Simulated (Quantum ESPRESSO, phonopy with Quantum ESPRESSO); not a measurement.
## BeS (F-43m): linear response and finite displacements

Aim: phonons of BeS (F-43m) by perturbation theory and by displaced supercells.

Calculated with Quantum ESPRESSO 7.5; DFT PBE, scalar-relativistic, plane waves, GBRV ultrasoft pseudopotentials.

The database entry behind the starting cell differs from later determinations by our own check (0.1 to 0.3 % short, probably kX units), so it need not match the best structure at ambient conditions.

### Step 1. The structure

Symmetry: F-43m, No. 216, cubic system. The conventional cell has a = 4.850 Å, b = 4.850 Å, c = 4.850 Å, α = 90.00°, β = 90.00°, γ = 90.00°. Nearest to Be lie 4 S at 2.10 Å. Nearest to S lie 4 Be at 2.10 Å. Farther neighbours and most contacts between anions are not listed.

### Step 2. A probe with smearing

A cheap run with smearing and empty bands tells whether the crystal has a gap, which decides between fixed occupations and smearing later on.

The input, probe.in:

```
 &control
    calculation='scf',
    prefix='x',
    outdir='./tmp',
    pseudo_dir='./pseudo',
    tprnfor=.true.,
    tstress=.true.,
    verbosity='high',
 /
 &system
    ibrav=2,
    celldm(1)=9.1651717,
    nat=2,
    ntyp=2,
    ecutwfc=45.0,
    ecutrho=270.0,
    occupations='smearing',
    smearing='gaussian',
    degauss=0.01,
 /
 &electrons
    conv_thr=1.0d-07,
    mixing_beta=0.7,
    electron_maxstep=100,
 /
ATOMIC_SPECIES
 Be      9.0122  Be.upf
 S      32.0600  S.upf
ATOMIC_POSITIONS crystal
 Be     0.000000000   0.000000000   0.000000000
 S      0.250000000   0.250000000   0.250000000
K_POINTS automatic
 6 6 6 0 0 0
```

On the command line:

```bash
OMP_NUM_THREADS=1 mpirun -n 4 pw.x -nk 4 -in probe.in > probe.out
```

What it wrote:

```text
[banners, grids, parts of the stress and lines that vanish by symmetry left out]
Program PWSCF v.7.5
     bravais-lattice index     =            2
     lattice parameter (alat)  =       9.1652  a.u.
[...]
kinetic-energy cutoff     =      45.0000  Ry
     charge density cutoff     =     270.0000  Ry
     scf convergence threshold =      1.0E-07
[...]
Exchange-correlation=  SLA  PW   PBX  PBC
                           (   1   4   3   4   0   0   0)
[...]
24 Sym. Ops. (no inversion) found
[...]
(     0          1          0      )
                  (     0          0          1      )
[...]
(  0.0000000  1.0000000  0.0000000 )
                  (  0.0000000  0.0000000  1.0000000 )
[...]
(     1          0         -1      )
                  (     0          0         -1      )
[...]
(  0.0000000  1.0000000  0.0000000 )
[...]
(    -1          0          1      )
                  (    -1          0          0      )
[...]
(  0.0000000  0.0000000  1.0000000 )
                  (  0.0000000 -1.0000000  0.0000000 )
[...]
number of k points=    16  Gaussian smearing, width (Ry)=  0.0100
[...]
End of self-consistent calculation
[...]
the Fermi energy is     7.1145 ev
!    total energy              =     -52.50168259 Ry
[...]
convergence has been achieved in   6 iterations
[...]
atom    1 type  1   force =     0.00000000    0.00000000   -0.00000000
     atom    2 type  2   force =     0.00000000    0.00000000   -0.00000000
[...]
Total force =     0.000000     Total SCF correction =     0.000000
[...]
total   stress  (Ry/bohr**3)                   (kbar)     P=       16.50
[...]
XML data file, charge density, pseudopotentials, collected wavefunctions

   JOB DONE.
```

Wall time 1.7 s (4 MPI ranks of Arm Neoverse V2, shared host); 6.6 s of CPU time.

This step gave:

```yaml
volume_per_atom: 14.26 Å³
pressure: 1.650 GPa
gap_on_the_k_mesh: 3.112 eV
```

A gap of 3.1 eV opens on this mesh, so the crystal is taken as an insulator; the start stands at 1.6 GPa.

### Step 3. Relaxation

Frequencies change by per cents with a per cent of volume, so the structure is first brought to rest at this level of theory.

The input, relax.in:

```
 &control
    calculation='vc-relax',
    prefix='x',
    outdir='./tmp',
    pseudo_dir='./pseudo',
    tprnfor=.true.,
    tstress=.true.,
    forc_conv_thr=2.0d-05,
    etot_conv_thr=1.0d-07,
    nstep=40,
 /
 &system
    ibrav=2,
    celldm(1)=9.1651717,
    nat=2,
    ntyp=2,
    ecutwfc=45.0,
    ecutrho=270.0,
    occupations='fixed',
    nbnd=7,
 /
 &electrons
    conv_thr=1.0d-11,
    mixing_beta=0.7,
    electron_maxstep=100,
 /
 &ions
 /
 &cell
    press_conv_thr=0.1,
 /
ATOMIC_SPECIES
 Be      9.0122  Be.upf
 S      32.0600  S.upf
ATOMIC_POSITIONS crystal
 Be     0.000000000   0.000000000   0.000000000
 S      0.250000000   0.250000000   0.250000000
K_POINTS automatic
 8 8 8 0 0 0
```

On the command line:

```bash
OMP_NUM_THREADS=1 mpirun -n 4 pw.x -nk 4 -in relax.in > relax.out
```

What it wrote:

```text
[banners, grids, parts of the stress and lines that vanish by symmetry left out]
[banner, memory and clock lines left out]
Program PWSCF v.7.5

[...]
kinetic-energy cutoff     =      45.0000  Ry
     charge density cutoff     =     270.0000  Ry
     scf convergence threshold =      1.0E-11
[...]
energy convergence thresh.=      1.0E-07
     force convergence thresh. =      2.0E-05
     press convergence thresh. =      1.0E-01
     Exchange-correlation=  SLA  PW   PBX  PBC
                           (   1   4   3   4   0   0   0)
[...]
24 Sym. Ops. (no inversion) found
[...]
number of k points=    29
[...]
End of self-consistent calculation
[...]
highest occupied, lowest unoccupied level (ev):     5.5082    8.6209
!    total energy              =     -52.50187836 Ry
[...]
convergence has been achieved in  11 iterations
[...]
atom    1 type  1   force =     0.00000000    0.00000000    0.00000000
     atom    2 type  2   force =     0.00000000   -0.00000000    0.00000000
     Total force =     0.000000     Total SCF correction =     0.000000
[...]
total   stress  (Ry/bohr**3)                   (kbar)     P=       16.11
[...]
number of bfgs steps    =   0
[...]
CELL_PARAMETERS (alat=  9.16517170)
[...]
ATOMIC_POSITIONS (crystal)
Be               0.0000000000        0.0000000000        0.0000000000
S                0.2500000000        0.2500000000        0.2500000000
[...]
New effective cutoffs (rho, wfc):  266.89   44.73
[...]
End of self-consistent calculation
[...]
highest occupied, lowest unoccupied level (ev):     5.4129    8.5438
!    total energy              =     -52.50200837 Ry
[...]
convergence has been achieved in   6 iterations
[...]
atom    1 type  1   force =    -0.00000000   -0.00000000    0.00000000
     atom    2 type  2   force =    -0.00000000   -0.00000000    0.00000000
     Total force =     0.000000     Total SCF correction =     0.000000
[...]
total   stress  (Ry/bohr**3)                   (kbar)     P=        8.08
[...]
number of bfgs steps    =   1
[...]
CELL_PARAMETERS (alat=  9.16517170)
[...]
ATOMIC_POSITIONS (crystal)
Be               0.0000000000        0.0000000000       -0.0000000000
S                0.2500000000        0.2500000000        0.2500000000
[...]
New effective cutoffs (rho, wfc):  265.42   44.48
[...]
End of self-consistent calculation
[...]
highest occupied, lowest unoccupied level (ev):     5.3171    8.4660
!    total energy              =     -52.50205360 Ry
[...]
convergence has been achieved in   7 iterations
[...]
atom    1 type  1   force =    -0.00000000   -0.00000000   -0.00000000
     atom    2 type  2   force =     0.00000000    0.00000000    0.00000000
     Total force =     0.000000     Total SCF correction =     0.000000
[...]
total   stress  (Ry/bohr**3)                   (kbar)     P=        0.18
[...]
number of bfgs steps    =   2
[...]
CELL_PARAMETERS (alat=  9.16517170)
[...]
ATOMIC_POSITIONS (crystal)
Be               0.0000000000        0.0000000000       -0.0000000000
S                0.2500000000        0.2500000000        0.2500000000
[...]
New effective cutoffs (rho, wfc):  265.38   44.47
[...]
End of self-consistent calculation
[...]
highest occupied, lowest unoccupied level (ev):     5.3149    8.4642
!    total energy              =     -52.50205363 Ry
[...]
convergence has been achieved in   6 iterations
[...]
atom    1 type  1   force =     0.00000000    0.00000000   -0.00000000
     atom    2 type  2   force =     0.00000000   -0.00000000   -0.00000000
     Total force =     0.000000     Total SCF correction =     0.000000
[...]
total   stress  (Ry/bohr**3)                   (kbar)     P=        0.00
[...]
bfgs converged in   4 scf cycles and   3 bfgs steps
[...]
End of BFGS Geometry Optimization
     Final enthalpy           =     -52.5020536268 Ry
     File ./tmp/x.bfgs deleted, as requested
[...]
CELL_PARAMETERS (alat=  9.16517170)
[...]
ATOMIC_POSITIONS (crystal)
Be               0.0000000000        0.0000000000       -0.0000000000
S                0.2500000000        0.2500000000        0.2500000000
[...]
Final scf calculation at the relaxed structure.
[...]
kinetic-energy cutoff     =      45.0000  Ry
     charge density cutoff     =     270.0000  Ry
     scf convergence threshold =      1.0E-13
[...]
press convergence thresh. =      1.0E-01
     Exchange-correlation=  SLA  PW   PBX  PBC
                           (   1   4   3   4   0   0   0)
[...]
24 Sym. Ops. (no inversion) found
[...]
number of k points=    29
[...]
c_bands:  1 eigenvalues not converged
     c_bands:  1 eigenvalues not converged
[...]
End of self-consistent calculation
[...]
highest occupied, lowest unoccupied level (ev):     5.3149    8.4642
!    total energy              =     -52.50206011 Ry
[...]
convergence has been achieved in  12 iterations
[...]
atom    1 type  1   force =    -0.00000000    0.00000000   -0.00000000
     atom    2 type  2   force =     0.00000000   -0.00000000    0.00000000
     Total force =     0.000000     Total SCF correction =     0.000000
[...]
total   stress  (Ry/bohr**3)                   (kbar)     P=        0.06
[...]
XML data file, charge density, pseudopotentials, collected wavefunctions
```

Wall time 8 s (4 MPI ranks); 32 s of CPU time.

The steps of the relaxation:

```
step  energy less that of the first step (eV)  largest force (eV/Å)  pressure (GPa)  volume (Å³)
   1                                   0.0000                0.0000            1.61        28.52
   2                                  -0.0018                0.0000            0.81        28.76
   3                                  -0.0024                0.0000            0.02        29.00
   4                                  -0.0024                0.0000            0.00        29.00
   5                                  -0.0025                0.0000            0.01        29.00
```

```
conventional cell, symmetrised  before  after  change
                         a (Å)   4.850  4.877  +0.6 %
                         b (Å)   4.850  4.877  +0.6 %
                         c (Å)   4.850  4.877  +0.6 %
              volume (Å³/atom)   14.26  14.50  +1.7 %
```

Final coordinates:

```
CELL_PARAMETERS angstrom
-2.43855 0.00000 2.43855
0.00000 2.43855 2.43855
-2.43855 2.43855 0.00000
ATOMIC_POSITIONS crystal
Be 0.00000 0.00000 0.00000
S 0.25000 0.25000 0.25000
```

The last row of the table of steps is pw.x's closing run on a basis chosen anew for the final cell, so its energy can jump.

Read from the output:

- volume per atom: 14.50 Å³
- pressure: 0.006000 GPa
- gap on the k-mesh: 3.149 eV

The volume changes by +1.7 % from the cell with which this run began.

### Step 4. Self-consistent run for the response

Perturbation theory inherits every error of the wavefunctions, so the threshold is set near the limit of the arithmetic. With a gap, occupations are fixed, which also allows the response to an electric field.

The input, scf.in:

```
 &control
    calculation='scf',
    prefix='x',
    outdir='./tmp',
    pseudo_dir='./pseudo',
    tprnfor=.true.,
    tstress=.true.,
 /
 &system
    ibrav=2,
    celldm(1)=9.21637152,
    nat=2,
    ntyp=2,
    ecutwfc=45.0,
    ecutrho=270.0,
    occupations='fixed',
    nbnd=7,
 /
 &electrons
    conv_thr=1.0d-12,
    mixing_beta=0.7,
    electron_maxstep=100,
 /
ATOMIC_SPECIES
 Be      9.0122  Be.upf
 S      32.0600  S.upf
ATOMIC_POSITIONS crystal
 Be     0.000000000   0.000000000   0.000000000
 S      0.250000000   0.250000000   0.250000000
K_POINTS automatic
 8 8 8 0 0 0
```

On the command line:

```bash
OMP_NUM_THREADS=1 mpirun -n 4 pw.x -nk 4 -in scf.in > scf.out
```

What it wrote:

```text
[banners, grids, parts of the stress and lines that vanish by symmetry left out]
[banner, memory and clock lines left out]
Program PWSCF v.7.5

[...]
kinetic-energy cutoff     =      45.0000  Ry
     charge density cutoff     =     270.0000  Ry
     scf convergence threshold =      1.0E-12
[...]
Exchange-correlation=  SLA  PW   PBX  PBC
                           (   1   4   3   4   0   0   0)
[...]
24 Sym. Ops. (no inversion) found
[...]
number of k points=    29
[...]
End of self-consistent calculation
[...]
highest occupied, lowest unoccupied level (ev):     5.3149    8.4642
!    total energy              =     -52.50206011 Ry
[...]
convergence has been achieved in  11 iterations
[...]
atom    1 type  1   force =     0.00000000    0.00000000    0.00000000
     atom    2 type  2   force =     0.00000000    0.00000000    0.00000000
     Total force =     0.000000     Total SCF correction =     0.000000
[...]
total   stress  (Ry/bohr**3)                   (kbar)     P=        0.06
[...]
XML data file, charge density, pseudopotentials, collected wavefunctions
```

Run time: 2.8 s. Hardware: 4 MPI ranks; 11 s of CPU time.

The cell stands at 0.0060 GPa, close enough for phonons.

(Part 1 of 4 ends here.)

[Host names and launcher messages were left out of these logs when they were recorded.]

[Logs are printed without paths, hosts, clocks, repeated set-up lines and the standing remarks that a program may print on its own settings, such as how far it seeks lower states.]

[Hosts, paths, dates, database ids (printed as entryN), source tags and the programs' standing remarks are cut or masked in the printed files.]
